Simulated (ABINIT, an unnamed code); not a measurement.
Planning a run of ABINIT 10.8.3.22 (patched build) on SrCl2 (Fm-3m). The input:

```
acell 3*1.0 Angstrom
rprim 
  -0.000000000000 3.488350000000 3.488350000000
  3.488350000000 0.000000000000 3.488350000000
  3.488350000000 3.488350000000 -0.000000000000
ntypat 2
znucl 38 17
natom 3
typat 1 2 2
xred 
  0.000000000000 0.000000000000 0.000000000000
  0.250000000000 0.250000000000 0.250000000000
  0.750000000000 0.750000000000 0.750000000000
pp_dirpath "pseudos"
pseudos "Sr.upf, Cl.upf"
ecut 28
ngkpt 2 2 2
nshiftk 1
shiftk 0 0 0
kptopt 1
chksymbreak 0
istwfk *1
occopt 1
irdwfk 1
optdriver 4
nband 149
gwcalctyp 0
ecutsigx 28
symsigma 1
nkptgw 2
kptgw 
  0.5000000000 0.5000000000 0.0000000000
  0.0000000000 0.0000000000 0.0000000000
bdgw 
  10 14
  10 15
ecuteps 6.5
irdscr 1
ppmodel 1
indata_prefix "in"
outdata_prefix "out"
tmpdata_prefix "tmp"
```

```sh
abinit run.abi > log
```

Estimate wall time and host memory on 1 MPI rank of Intel Xeon Platinum 8559C (Emerald Rapids), shared host.

It took 48 s; on shared hardware allow 24 s to 96 s. Peak host memory was 0.48 GiB.

[Paths, hosts, dates, memory and timing lines, banners, echoed tables and standing remarks are left out of the program output.]

[Logs are printed without paths, hosts, clocks, repeated set-up lines and the standing remarks that a program may print on its own settings, such as how far it seeks lower states.]

[Runs of the session that timed out or met a known fault of the program may be left out.]

[Hosts, paths, dates, database ids (printed as entryN), source tags and the programs' standing remarks are cut or masked in the printed files.]

[G0W0 gaps are taken among the corrected bands and points alone; a level outside them can change the order at an edge.]

[Where the unnamed code stands beside ABINIT at settings called matched, ABINIT's density can come from a denser mesh and the files from another edition; pairs whose starting gaps differed by over 0.03 eV were left out, so agreement reads better than it is.]
